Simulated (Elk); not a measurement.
# Which kernel shows the exciton? All-electron spectra of BeSe (F-43m)

Aim: the absorption spectrum of BeSe (F-43m) from independent particles, RPA, two TDDFT kernels and the Bethe-Salpeter equation.

Main program and level: Elk 11.2.3 (patched build); PBE with a scissors shift, linear response and BSE, all-electron APW+lo.

Report form: the programs' logs are mostly left out.

The database entry behind the starting cell differs from later determinations by our own check (about 1.3 % short), so it need not match the best structure at ambient conditions.

### Step 1. The structure

The structure is cubic, space group F-43m (No. 216). Conventional cell: a = 5.070 Å, b = 5.070 Å, c = 5.070 Å, α = 90.00°, β = 90.00°, γ = 90.00°. Be has 4 Se at 2.20 Å nearest. Nearest to Se lie 4 Be at 2.20 Å. Farther neighbours and most contacts between anions are not listed.

Coordinates:

```cif
data_structure
_symmetry_space_group_name_H-M 'F-43m'
_symmetry_Int_Tables_number 216
_cell_length_a 5.0700
_cell_length_b 5.0700
_cell_length_c 5.0700
_cell_angle_alpha 90.000
_cell_angle_beta 90.000
_cell_angle_gamma 90.000
_cell_volume 130.32
loop_
_atom_site_label
_atom_site_type_symbol
_atom_site_symmetry_multiplicity
_atom_site_Wyckoff_symbol
_atom_site_fract_x
_atom_site_fract_y
_atom_site_fract_z
_atom_site_occupancy
Be1 Be 4 a 0.00000 0.00000 0.00000 1
Se1 Se 4 d 0.25000 0.25000 0.75000 1
```

The cell and positions come from the Crystallography Open Database and are kept as given unless a step says otherwise.

### Step 2. Ground state

elk.in reads:

```
tasks
  0

xctype
  20

rgkmax
  7.0

gmaxvr
  14.0

lmaxo
  7

lorbcnd
  .true.

tshift
  .false.

ngridk
  8 8 8

swidth
  0.0005

maxscl
  80

sppath
  './'

avec
  0.0000000000 4.7904557259 4.7904557259
  4.7904557259 -0.0000000000 4.7904557259
  4.7904557259 4.7904557259 -0.0000000000

atoms
  2
  'Be.in'
  1
  0.0000000000 0.0000000000 0.0000000000
  'Se.in'
  1
  0.2500000000 0.2500000000 0.2500000000
```

Run with:

```console
OMP_NUM_THREADS=8 elk > log
```

Wall time 4.7 s (8 threads of Intel Xeon 6975P-C (Granite Rapids), shared host); peak memory 0.16 GiB; 21 s of CPU time.

Gap 2.54 eV, least direct gap 4.70 eV on this mesh.

### Step 3. TB09 potential

The TB09 potential is fitted to give wider gaps than a GGA at the cost of a density functional; the difference of the two least direct gaps sets the scissors shift.

Edit elk.in of step 2 so:

```diff
@@ -4,3 +4,3 @@
 xctype
-  20
+  100 208 12
 
@@ -28,3 +28,12 @@
 maxscl
-  80
+  35
+
+mixtype
+  3
+
+epspot
+  1.e-5
+
+epsengy
+  1.0
```

Run with:

```console
OMP_NUM_THREADS=8 elk > log
```

Wall time 17 s (8 threads); peak memory 0.21 GiB.

Gap 3.46 eV, least direct gap 5.81 eV on this mesh. The potential's own target was not met, but the gap had settled. The shift taken is 1.114 eV.

### Step 4. Shifted mesh for spectra

Spectra converge faster on a mesh shifted off the symmetry points, so the states are solved again there.

Edit elk.in of step 3 so:

```diff
@@ -4,3 +4,3 @@
 xctype
-  100 208 12
+  20
 
@@ -22,3 +22,3 @@
 ngridk
-  8 8 8
+  4 4 4
 
@@ -28,12 +28,9 @@
 maxscl
-  35
+  80
 
-mixtype
-  3
+vkloff
+  0.05 0.15 0.25
 
-epspot
-  1.e-5
-
-epsengy
-  1.0
+nempty
+  10
```

Run with:

```console
OMP_NUM_THREADS=8 elk > log
```

Run time: 5.8 s. Hardware: 8 threads; peak memory 0.15 GiB.

Gap 2.67 eV, least direct gap 4.79 eV on this mesh.

### Step 5. Independent particles

The simplest spectrum: a sum over transitions, no local fields.

Edit elk.in of step 4 so:

```diff
@@ -1,3 +1,4 @@
 tasks
-  0
+  120
+  121
 
@@ -24,8 +25,2 @@
 
-swidth
-  0.0005
-
-maxscl
-  80
-
 vkloff
@@ -35,2 +30,20 @@
   10
+
+swidth
+  0.00551
+
+scissor
+  0.04092
+
+gmaxrf
+  2.5
+
+wplot
+  296 100 0
+  0.0 0.5443
+
+optcomp
+  1 1
+  2 2
+  3 3
```

Run with:

```console
OMP_NUM_THREADS=8 elk > log
```

Wall time 0.75 s (8 threads); peak memory 0.11 GiB; 2.6 s of CPU time.

ε(0) = 6.36, tallest peak 30.6 at 7.46 eV.

### Step 6. RPA with local fields

Local fields come in through the Hartree kernel.

Edit elk.in of step 5 so:

```diff
@@ -1,4 +1,3 @@
 tasks
-  120
-  121
+  320
 
@@ -38,3 +37,3 @@
 gmaxrf
-  2.5
+  1.5
 
@@ -48,2 +47,5 @@
   3 3
+
+fxctype
+  1
```

Run with:

```console
OMP_NUM_THREADS=8 elk > log
```

Elapsed: 1.4 s, on 8 threads; peak memory 0.1 GiB.

ε(0) = 5.75, tallest peak 24.3 at 7.51 eV.

### Step 7. Bootstrap kernel

The bootstrap kernel is long-ranged and tied to the screening, and can bind an exciton.

Edit elk.in of step 6 so:

```diff
@@ -49,3 +49,3 @@
 fxctype
-  1
+  210
```

Run with:

```console
OMP_NUM_THREADS=8 elk > log
```

Wall time 1.4 s (8 threads); peak memory 0.09 GiB; 7.9 s of CPU time.

ε(0) = 6.43, tallest peak 29.8 at 6.45 eV.

### Step 8. Adiabatic LDA kernel

A local kernel lacks the 1/q² term that binds excitons in a solid.

Edit elk.in of step 7 so:

```diff
@@ -49,3 +49,3 @@
 fxctype
-  210
+  3
```

Run with:

```console
OMP_NUM_THREADS=8 elk > log
```

It took 1.6 s on 8 threads; peak memory 0.09 GiB.

ε(0) = 5.89, tallest peak 25.6 at 7.51 eV.

### Step 9. Inverse dielectric matrix

The static inverse dielectric matrix screens the electron-hole attraction in the next steps.

Edit elk.in of step 8 so:

```diff
@@ -1,3 +1,3 @@
 tasks
-  320
+  180
 
@@ -37,3 +37,3 @@
 gmaxrf
-  1.5
+  2.5
 
@@ -47,5 +47,2 @@
   3 3
-
-fxctype
-  3
```

Run with:

```console
OMP_NUM_THREADS=8 elk > log
```

The job ended after 14 s (8 threads; peak memory 0.11 GiB).

### Step 10. BSE

Light makes an electron and a hole together. The Bethe-Salpeter equation adds their screened attraction and their exchange, in a window of bands around the gap.

Edit elk.in of step 9 so:

```diff
@@ -1,3 +1,5 @@
 tasks
-  180
+  185
+  186
+  187
 
@@ -48,2 +50,8 @@
 
+nvbse
+  3
+
+ncbse
+  3
+
 sppath
```

Run with:

```console
OMP_NUM_THREADS=8 elk > log
```

Run time: 12 s. Hardware: 8 threads; peak memory 0.14 GiB.

ε(0) = 6.79, tallest peak 31.9 at 5.80 eV; lowest state 5.360 eV.

The ε₂, BSE has structure finer than the step of the table below, so its rows give means over 0.5 eV, whole bins alone (the curve runs from 0 to 14.8 eV). Peaks (eV: height): 5.80: 31.9, 6.86: 17.3.

Broadening 0.15 eV; scissors 1.11 eV from TB09; shifted mesh; transition window only; mean of xx, yy and zz. Limits: finite bands, cutoff and mesh; coarse k mesh; exciton not shown settled in the k mesh. ε₂, BSE against photon energy; means over each step:

```csv
photon energy (eV),"ε₂, BSE"
0.5,0.0226
1.0,0.0470
1.5,0.0759
2.0,0.113
2.5,0.163
3.0,0.240
3.5,0.367
4.0,0.617
4.5,1.26
5.0,4.69
5.5,23.0
6.0,27.1
6.5,14.5
7.0,14.1
7.5,6.69
8.0,5.96
8.5,2.94
9.0,1.67
9.5,2.11
10.0,2.31
10.5,2.44
11.0,1.91
11.5,1.48
12.0,1.00
12.5,0.654
13.0,0.479
13.5,0.309
14.0,0.164
14.5,0.101
```

### Step 11. BSE, triplet (no exchange term)

Edit elk.in of step 10 so:

```diff
@@ -56,2 +56,5 @@
 
+hxbse
+  .false.
+
 sppath
```

Run with:

```console
OMP_NUM_THREADS=8 elk > log
```

It took 6.9 s on 8 threads; peak memory 0.13 GiB.

The lowest triplet lies at 5.292 eV; without spin-orbit coupling triplets are dark, so no spectrum is read.

### Step 12. BSE, no direct term

Edit elk.in of step 11 so:

```diff
@@ -56,3 +56,3 @@
 
-hxbse
+hdbse
   .false.
```

Run with:

```console
OMP_NUM_THREADS=8 elk > log
```

It took 4.4 s on 8 threads; peak memory 0.17 GiB; 20 s of CPU time.

ε(0) = 5.62, tallest peak 24.9 at 7.56 eV; lowest state 5.917 eV.

### Step 13. BSE, fewer transitions

Edit elk.in of step 12 so:

```diff
@@ -51,9 +51,6 @@
 nvbse
-  3
+  2
 
 ncbse
-  3
-
-hdbse
-  .false.
+  2
```

Run with:

```console
OMP_NUM_THREADS=8 elk > log
```

The job ended after 9.4 s (8 threads; peak memory 0.14 GiB).

ε(0) = 5.96, tallest peak 31.5 at 5.90 eV; lowest state 5.369 eV.

### Step 14. BSE, beyond Tamm-Dancoff

Edit elk.in of step 13 so:

```diff
@@ -51,6 +51,9 @@
 nvbse
-  2
+  3
 
 ncbse
-  2
+  3
+
+bsefull
+  .true.
```

Run with:

```console
OMP_NUM_THREADS=8 elk > log
```

Run time: 19 s. Hardware: 8 threads; peak memory 0.19 GiB.

ε(0) = 6.80, tallest peak 32.2 at 5.75 eV; lowest state 5.359 eV.

### Step 15. BSE, another G cutoff than the screening file's

Edit elk.in of step 14 so:

```diff
@@ -39,3 +39,3 @@
 gmaxrf
-  2.5
+  3.5
 
@@ -55,5 +55,2 @@
   3
-
-bsefull
-  .true.
```

Run with:

```console
OMP_NUM_THREADS=8 elk > log
```

Run time: 4.2 s. Hardware: 8 threads; peak memory 0.15 GiB.

The run stopped with an error after 4.2 s.

The program's words: Error(getcfgq): the file is not of this copy's label : EPSINV.OUT make it anew with this program Program received signal SIGSEGV: Segmentation fault - invalid memory reference.

The fault put into this input: another G cutoff than the screening file's.

### Step 16. The spectra together

All on the shifted 4×4×4 mesh, broadened by 0.15 eV. Times are wall times on 8 threads of Intel Xeon 6975P-C (Granite Rapids), shared host, good to a factor of about two. BSE times leave out the screening step.

```csv
level,ε(0),tallest peak (eV),height,lowest state (eV),binding (eV),time
independent particles,6.36,7.46,30.6,-,-,0.75 s
RPA with local fields,5.75,7.51,24.3,-,-,1.4 s
bootstrap kernel,6.43,6.45,29.8,-,-,1.4 s
adiabatic LDA kernel,5.89,7.51,25.6,-,-,1.6 s
BSE,6.79,5.80,31.9,5.360,0.545,12 s
"BSE, triplet (no exchange term)",-,-,-,5.292,0.613,6.9 s
"BSE, no direct term",5.62,7.56,24.9,5.917,-0.012,4.4 s
"BSE, fewer transitions",5.96,5.90,31.5,5.369,0.536,9.4 s
"BSE, beyond Tamm-Dancoff",6.80,5.75,32.2,5.359,0.546,19 s
```

### Step 17. Outcome

* PBE gap: 2.54 eV
* TB09 gap: 3.46 eV (loop not fully converged; the shift rests on it)
* lowest exciton, BSE: 5.36 eV (not settled in the k mesh)
* kernel nearest to BSE: bootstrap kernel

In words: Judged by the weight under ε₂ up to 1 eV above the direct gap, bootstrap kernel comes nearest to BSE (65 % of it); the others hold 41 % (independent particles), 36 % (adiabatic LDA kernel) and 35 % (RPA with local fields). BSE puts the lowest exciton at 5.36 eV, 0.55 eV under the least direct gap on this mesh; one mesh cell's Coulomb term is 0.56 eV, so the binding is not shown settled. Local fields lower ε(0) from 6.36 to 5.75. BSE gives 6.79 from its narrow window of bands, against 5.62 without the direct term. No kernel puts its tallest peak under the direct gap; smaller peaks under it are not judged by this test. The variant «triplet (no exchange term)» moves the lowest state by −0.068 eV. The variant «no direct term» moves the lowest state by +0.557 eV. The variant «fewer transitions» moves the lowest state by +0.009 eV. The variant «beyond Tamm-Dancoff» moves the lowest state by under 1 meV. The mesh is coarse and the basis for empty states light, so peak shapes are jagged and only trends between levels carry over. The shifted mesh breaks the symmetry, so axes that should agree can differ.

[Paths, hosts, dates, memory and timing lines, banners, echoed tables and standing remarks are left out of the program output.]

[Logs are printed without paths, hosts, clocks, repeated set-up lines and the standing remarks that a program may print on its own settings, such as how far it seeks lower states.]

[Runs of the session that timed out or met a known fault of the program may be left out.]

[Hosts, paths, dates, database ids (printed as entryN), source tags and the programs' standing remarks are cut or masked in the printed files.]
